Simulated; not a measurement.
# Li2CdCl4 (Imma):V_Li (site 1), thermodynamic levels from a 28-atom cell

Aim: at which Fermi levels does V_Li (site 1) in Li2CdCl4 (Imma) change its charge? The model is a cell of 28 host atoms with 1 Li taken out.

Main program and level: unnamed code; place-levels on PBEsol runs: charge-transition levels and formation energies with image-charge correction and potential alignment at the atomic sites; PAW set soft_1.

This is a report of a sequence of runs, with most program output left out.

## (1) The starting structure

The cell holds 27 atoms: 7 Li, 4 Cd and 16 Cl. Its edges and angles: a = 7.381 Å, b = 7.622 Å, c = 10.470 Å, α = 90.0°, β = 90.0°, γ = 90.0°. It derives from Li2CdCl4 (space group Imma). Nearest the centre at fractional (0.500, 0.250, 0.642): Cl13 at 2.37 Å, Cl17 at 2.37 Å, Cl15 at 2.41 Å, Cl18 at 2.41 Å, Cl20 at 4.20 Å, Cl25 at 4.20 Å, Cd11 at 4.20 Å, Cd9 at 4.20 Å.

The host's dielectric constants go in as inputs: (3.06, 3.23, 3.17) for the electrons alone, (7.84, 7.61, 7.09) with the ions, computed on the host (DFPT, PBEsol).

The cell's shortest repeat is 7.4 Å.

## (2) The runs of each charge state

A transition level is the Fermi level at which two charge states cost the same, so each charge needs its own total energy, at its own relaxed structure.

The atoms start from small random displacements, which break the site symmetry. Forces are taken at one point at (¼, ¼, ¼). The cell holds 1 electron more than the neutral one, with a uniform background that keeps it neutral on the whole.

The sampling was tested on the host first: at the k-points planned (1x1x1 shifted 0.25 0.25 0.25) its energy lies -0.001 eV an atom from the dense-mesh value, under the bound of 0.02 eV set for this test; that bounds the host's error, not the defect's.

One of the inputs; charge, spin and start change from state to state.

qm1.relax/input.yaml

```yaml
crystal:
  lattice:
    - [7.38107252, 0.0, 0.0]
    - [0.0, 7.62159507, 0.0]
    - [0.0, 0.0, 10.4702503]
  atoms:
    - { symbol: Li, position: [0.0, 0.75, 0.14211339] }
    - { symbol: Li, position: [0.25, 0.75, 0.75] }
    - { symbol: Li, position: [0.75, 0.25, 0.25] }
    - { symbol: Li, position: [0.25, 0.25, 0.25] }
    - { symbol: Li, position: [0.75, 0.75, 0.75] }
    - { symbol: Li, position: [0.0, 0.25, 0.85788661] }
    - { symbol: Li, position: [0.5, 0.75, 0.35788661] }
    - { symbol: Cd, position: [0.0, 0.0, 0.5] }
    - { symbol: Cd, position: [0.5, 0.5, 0.0] }
    - { symbol: Cd, position: [0.0, 0.5, 0.5] }
    - { symbol: Cd, position: [0.5, 0.0, 0.0] }
    - { symbol: Cl, position: [0.0, 0.01881219, 0.25516797] }
    - { symbol: Cl, position: [0.5, 0.51881219, 0.75516797] }
    - { symbol: Cl, position: [0.253108, 0.75, 0.99621889] }
    - { symbol: Cl, position: [0.753108, 0.25, 0.49621889] }
    - { symbol: Cl, position: [0.0, 0.48118781, 0.25516797] }
    - { symbol: Cl, position: [0.5, 0.98118781, 0.75516797] }
    - { symbol: Cl, position: [0.246892, 0.25, 0.49621889] }
    - { symbol: Cl, position: [0.746892, 0.75, 0.99621889] }
    - { symbol: Cl, position: [0.253108, 0.25, 0.00378111] }
    - { symbol: Cl, position: [0.753108, 0.75, 0.50378111] }
    - { symbol: Cl, position: [0.0, 0.51881219, 0.74483203] }
    - { symbol: Cl, position: [0.5, 0.01881219, 0.24483203] }
    - { symbol: Cl, position: [0.246892, 0.75, 0.50378111] }
    - { symbol: Cl, position: [0.746892, 0.25, 0.00378111] }
    - { symbol: Cl, position: [0.0, 0.98118781, 0.74483203] }
    - { symbol: Cl, position: [0.5, 0.48118781, 0.24483203] }
  host:
    repeats: [1, 1, 1]
    atoms:
      - { symbol: Li, position: [0.0, 0.75, 0.14211339] }
      - { symbol: Li, position: [0.5, 0.25, 0.64211339] }
      # ... 26 more atoms of the perfect host
total_charge: -1
basis:
  ecutwfc: 420
  xc_grid: 2
hamiltonian:
  xc: pbesol
  pseudopotentials: { kind: paw, paw: { folder: soft_1 }, xc_functional: pbe }
kpoints:
  mp_grid: { grid: [1, 1, 1], shift: [0.25, 0.25, 0.25] }
scf:
  occupations: { method: fixed }
  max_iter: 100
output:
  forces: true
  charged_corrections:
    epsilon: [3.06, 3.23, 3.17]
    static_epsilon: [7.84, 7.61, 7.09]
    defect_position: [0.5, 0.25, 0.642113]
relax:
  f_tol: 0.02
  max_steps: 80
  random_displacement: { seed: 7583 }
checkpoint:
  write: "../qm1.relax.run"
  compress: false
  write_wavefunctions: true
  write_every: 100000
```

On the command line:

```sh
$ dft run input.yaml --threads 4 --pin off --max-ram 15073MiB --backend cpu --events-out ev --progress --plain --runs-dir out
```

The run of this state that the levels use, under PBEsol:

qm1.point/input.yaml

```yaml
crystal:
  checkpoint: "../qm1.relax.run"
  host: checkpoint
total_charge: -1
basis:
  ecutwfc: 420
  xc_grid: 2
hamiltonian:
  xc: pbesol
  pseudopotentials: { kind: paw, paw: { folder: soft_1 }, xc_functional: pbe }
kpoints:
  mp_grid: { grid: [1, 1, 1], shift: [0.25, 0.25, 0.25] }
scf:
  occupations: { method: fermi_dirac, width: 0.01 }
  max_iter: 100
output:
  forces: true
  eigenvalues: true
  charged_corrections:
    epsilon: [3.06, 3.23, 3.17]
    static_epsilon: [7.84, 7.61, 7.09]
    defect_position: [0.5, 0.25, 0.642113]
  eigenstates: { localisation: true }
  populations: true
  band_densities: [{ bands: [v1, v1] }, { bands: [c1, c1] }]
  write_density: true
  write_potential: true
  volumetric_format: npy
  elf: true
checkpoint:
  read: "../qm1.relax.run"
  write: "../qm1.point.run"
  compress: false
  write_wavefunctions: false
  write_every: 100000
```

Relaxations under PBEsol at one point at (¼, ¼, ¼); times on 4 threads of Arm Neoverse V2, shared host:

| charge | moment (μB) | occupations | outcome | steps | largest displacement against the far atoms (Å) | time |
| --- | --- | --- | --- | --- | --- | --- |
| −1 | 0 | fixed | converged | 5 | 0.11 | 11 s |
| 0 | 1 | fixed | converged | 14 | 0.43 | 88 s |
| +1 | 0 | fixed | not converged | - | - | 13 s |
| +1 | 0 | fermi-dirac | converged | 8 | 0.09 | 35 s |
| +1 | 2 | fixed | converged | 13 | 0.46 | 91 s |

Single points under PBEsol at one point at (¼, ¼, ¼); times on 4 threads of Arm Neoverse V2, shared host:

| charge | moment (μB) | occupations | outcome | time |
| --- | --- | --- | --- | --- |
| −1 | 0 | fermi-dirac | converged | 3.2 s |
| 0 | 1 | fermi-dirac | converged | 7.9 s |
| +1 | 0 | fermi-dirac | converged | 3.5 s |
| +1 | 2 | fermi-dirac | converged | 11 s |

Distances (Å) from the ideal centre to the nearest atoms after relaxation with PBEsol:

| charge | moment (μB) | 1. | 2. | 3. | 4. | 5. | 6. |
| --- | --- | --- | --- | --- | --- | --- | --- |
| −1 | 0 | Cl 2.41 | Cl 2.41 | Cl 2.44 | Cl 2.45 | Cd 4.17 | Cd 4.17 |
| 0 | 1 | Cl 2.41 | Cl 2.43 | Cl 2.72 | Cl 2.73 | Cl 4.03 | Cl 4.03 |
| +1 | 0 | Cl 2.40 | Cl 2.43 | Cl 2.44 | Cl 2.45 | Cd 4.17 | Cd 4.18 |
| +1 | 2 | Cl 2.43 | Cl 2.43 | Cl 2.75 | Cl 2.75 | Cl 4.08 | Cl 4.09 |

## (3) Placing the levels, PBEsol, one point at (¼, ¼, ¼)

A charged cell interacts with its images and the background, and its potential has another zero than the host's. place-levels removes the first by a point-charge model, screened by the static dielectric constant since the ions have relaxed around the charge, and the second by comparing potentials at atoms far from the defect.

The host is a run of the defect-free crystal in the same cutoffs, grids and k-points, so that basis and sampling errors cancel in part in the differences. Its band edges come from a run of the primitive cell that searches the zone for them. Chemical potentials are energies per atom of Li (bcc), run with the same functional and cutoff.

levels.point.yaml

```yaml
host:
  run: host.point.run
  levels_from: { run: edges.point.run }
states: [qm1.point.run, q0_M1.point.run, qp1.point.run, qp1_M2.point.run]
geometry_from:
  qm1.point.run: qm1.relax.run
  q0_M1.point.run: q0_M1.relax.run
  qp1.point.run: qp1.relax_smeared.run
  qp1_M2.point.run: qp1_M2.relax.run
  host.point.run: host.relax.run
chemical_potentials:
  Li:
    energy: -202.997011
    dataset: <sha256 of the dataset>
epsilon: [3.06, 3.23, 3.17]
static_epsilon: [7.84, 7.61, 7.09]
vertical:
  - { from: qm1.point.run, to: qm1.point_neutral.run }
  - { from: qp1.point.run, to: qp1.point_neutral.run }
  - { from: qp1_M2.point.run, to: qp1_M2.point_neutral.run }
```

On the command line:

```sh
$ dft place-levels levels.point.yaml -- --threads 4 --pin off --max-ram 15073MiB
```

Elapsed: 0.3 s, on 4 threads of Arm Neoverse V2, shared host.

Under PBEsol the gap is 3.66 eV, (+1/0) 0.00 (with band filling), (0/−1) 0.23 eV.

Levels between the charges placed, in eV above the valence top:

|  | gap (eV) | (+1/0) | (0/−1) |
| --- | --- | --- | --- |
| PBEsol | 3.66 | 0.00 | 0.23 |

Corrections by state:

| charge | moment (μB) | image terms and alignment (eV) | band filling (eV) | ε used | over the lowest of its charge, as the program ranks them, band filling apart (eV) |
| --- | --- | --- | --- | --- | --- |
| +1 | 2.0 | -0.017 | -0.272 | principal values (7.09, 7.61, 7.84) | 0.000 |
| 0 | 1.0 | 0.000 | - | - | 0.000 |
| −1 | 0.0 | 0.403 | - | principal values (7.09, 7.61, 7.84) | 0.000 |
| +1 | 0.0 | -0.136 | - | principal values (7.09, 7.61, 7.84) | 0.068 |

The charged structures listed were also run neutral, and place-levels reads from each pair, by the potential or the spins, how wide the charge is by which they differ; that can be the carrier of either run.

| charge | rms radius (Å) | spread where it is widest against the cell (Å) | wide from (Å) | reading |
| --- | --- | --- | --- | --- |
| +1 | 4.1 | 2.42 | 1.32 | wide |
| −1 | 5.6 | 3.27 | 1.32 | wide |

The neutral runs of these pairs need not share the spin of the lowest neutral state, and very wide values only mean spread over the cell.

From the program's caveats on the states, each cut to its opening words:

- charge +1 (2 μB): it parts from the run at its places by a charge that spreads by about 2.4 Å along one vector (1.3 Å or more is wide), by its potential at epsilon [3.06, 3.23, [...]
- charge +1 (2 μB): a band-filling correction moves a carrier to the host's band edge, which changes its energy by -0.272 eV
- charge +1 (2 μB): its displacements don't fall off away from the defect: farther atoms stand 0.083 Å off the host's places
- charge 0 (1 μB): its alignment with the host at atomic sites is doubtful: the mean over the far sites moves by -0.1059 eV from their farther parts to their nearer, more than [...]
- charge 0 (1 μB): its displacements don't fall off away from the defect: farther atoms stand 0.095 Å off the host's places
- charge 0 (1 μB): flagged: stability check not made
- charge −1: it parts from the run at its places by a charge that spreads by about 3.3 Å along one vector (1.3 Å or more is wide), by its potential at epsilon [3.06, 3.23, [...]
- charge −1: its alignment with the host at atomic sites is doubtful: the mean over the far sites moves by -0.0543 eV from their farther parts to their nearer, more than [...]
- charge −1: its displacements don't fall off away from the defect: farther atoms stand 0.063 Å off the host's places
- charge +1: it parts from the run at its places by a charge that spreads by about 3.5 Å along one vector (1.3 Å or more is wide), by its potential at epsilon [3.06, 3.23, [...]
- charge +1: its alignment with the host at atomic sites is doubtful: the mean over the far sites moves by +0.1655 eV from their farther parts to their nearer, more than [...]
- charge +1: its displacements don't fall off away from the defect: farther atoms stand 0.054 Å off the host's places

Chemical potentials of the elements' reference phases, run alike. Formation energy by charge state (elemental references; gap 3.66 eV):

| charge | at valence top (eV) | at conduction bottom (eV) | correction included (eV) |
| --- | --- | --- | --- |
| +1 | 4.72 | 8.39 | -0.29 |
| 0 | 4.72 | 4.72 | 0.00 |
| −1 | 4.95 | 1.29 | 0.40 |

Fermi level (eV), lowest formation energy (eV) and a bar from the least value:
```
     0.00       4.72 ##############################
     0.33       4.62 #############################
     0.67       4.28 ##########################
     1.00       3.95 #######################
     1.33       3.62 ####################
     1.66       3.29 #################
     2.00       2.95 ###############
     2.33       2.62 ############
     2.67       2.28 #########
     3.00       1.95 ######
     3.33       1.62 ###
     3.66       1.29
```

## (4) place-levels, PBEsol, cutoff 300

qm1.s0/input.yaml

```yaml
crystal:
  checkpoint: "../qm1.relax.run"
  host: checkpoint
total_charge: -1
basis:
  ecutwfc: 300
  xc_grid: 2
hamiltonian:
  xc: pbesol
  pseudopotentials: { kind: paw, paw: { folder: soft_1 }, xc_functional: pbe }
kpoints:
  mp_grid: { grid: [1, 1, 1], shift: [0.25, 0.25, 0.25] }
scf:
  occupations: { method: fermi_dirac, width: 0.01 }
  max_iter: 100
output:
  forces: true
  eigenvalues: true
  charged_corrections:
    epsilon: [3.06, 3.23, 3.17]
    static_epsilon: [7.84, 7.61, 7.09]
    defect_position: [0.5, 0.25, 0.642113]
checkpoint:
  write: "../qm1.s0.run"
  compress: false
  write_wavefunctions: false
  write_every: 100000
```

The job ended after 3 s (4 threads; peak memory 0.57 GiB).

levels.s0.yaml

```yaml
host:
  run: host.s0.run
  levels_from: { run: edges.s0.run }
states: [qm1.s0.run, q0_M1.s0.run, qp1.s0.run, qp1_M2.s0.run]
geometry_from:
  qm1.s0.run: qm1.relax.run
  q0_M1.s0.run: q0_M1.relax.run
  qp1.s0.run: qp1.relax_smeared.run
  qp1_M2.s0.run: qp1_M2.relax.run
  host.s0.run: host.relax.run
```

On the command line:

```sh
$ dft place-levels levels.s0.yaml -- --threads 4 --pin off --max-ram 15073MiB
```

Wall time 0.18 s (4 threads).

Under PBEsol the gap is 3.67 eV, (+1/0) 0.00 (with band filling), (0/−1) 0.23 eV; the stage before (PBEsol) gave a gap of 3.66 eV and levels within 0.00 eV of these.

## (5) place-levels, PBEsol, cutoff 380

qm1.s1/input.yaml, as its differences from qm1.s0/input.yaml of step 4:

```diff
@@ -5,3 +5,3 @@
 basis:
-  ecutwfc: 300
+  ecutwfc: 380
   xc_grid: 2
@@ -23,3 +23,3 @@
 checkpoint:
-  write: "../qm1.s0.run"
+  write: "../qm1.s1.run"
   compress: false
```

The job ended after 3.8 s (4 threads; peak memory 0.7 GiB; 13 s of CPU time).

levels.s1.yaml

```yaml
host:
  run: host.s1.run
  levels_from: { run: edges.s1.run }
states: [qm1.s1.run, q0_M1.s1.run, qp1.s1.run, qp1_M2.s1.run]
geometry_from:
  qm1.s1.run: qm1.relax.run
  q0_M1.s1.run: q0_M1.relax.run
  qp1.s1.run: qp1.relax_smeared.run
  qp1_M2.s1.run: qp1_M2.relax.run
  host.s1.run: host.relax.run
```

On the command line:

```sh
$ dft place-levels levels.s1.yaml -- --threads 4 --pin off --max-ram 15073MiB
```

Run time: 0.18 s. Hardware: 4 threads.

Under PBEsol the gap is 3.66 eV, (+1/0) 0.00 (with band filling), (0/−1) 0.23 eV; the stage before (PBEsol) gave a gap of 3.67 eV and levels within 0.00 eV of these.

## (6) Placing the levels, PBEsol, cutoff 460

qm1.s2/input.yaml, as its differences from qm1.s1/input.yaml of step 5:

```diff
@@ -5,3 +5,3 @@
 basis:
-  ecutwfc: 380
+  ecutwfc: 460
   xc_grid: 2
@@ -23,3 +23,3 @@
 checkpoint:
-  write: "../qm1.s1.run"
+  write: "../qm1.s2.run"
   compress: false
```

Run time: 4.8 s. Hardware: 4 threads; peak memory 0.83 GiB; 17 s of CPU time.

levels.s2.yaml

```yaml
host:
  run: host.s2.run
  levels_from: { run: edges.s2.run }
states: [qm1.s2.run, q0_M1.s2.run, qp1.s2.run, qp1_M2.s2.run]
geometry_from:
  qm1.s2.run: qm1.relax.run
  q0_M1.s2.run: q0_M1.relax.run
  qp1.s2.run: qp1.relax_smeared.run
  qp1_M2.s2.run: qp1_M2.relax.run
  host.s2.run: host.relax.run
```

On the command line:

```sh
$ dft place-levels levels.s2.yaml -- --threads 4 --pin off --max-ram 15073MiB
```

Wall time 0.18 s (4 threads).

Under PBEsol the gap is 3.66 eV, (+1/0) 0.00 (with band filling), (0/−1) 0.23 eV; the stage before (PBEsol) gave a gap of 3.66 eV and levels within 0.00 eV of these.

(Part 1 of 2 ends here.)

[Logs are printed without paths, hosts, clocks, repeated set-up lines and the standing remarks that a program may print on its own settings, such as how far it seeks lower states.]

[Hosts, paths, dates, database ids (printed as entryN), source tags and the programs' standing remarks are cut or masked in the printed files.]

[Where a table of states has a column of steps, it counts the stored structures, which are thinned; the runs took as many ionic steps or more.]

[A defect's name tells the site on which it was built; relaxed atoms can leave that site.]

[For some hosts the program warned that the k-mesh of the response run may be too coarse for force constants and the static dielectric constant; such warnings are not shown here.]
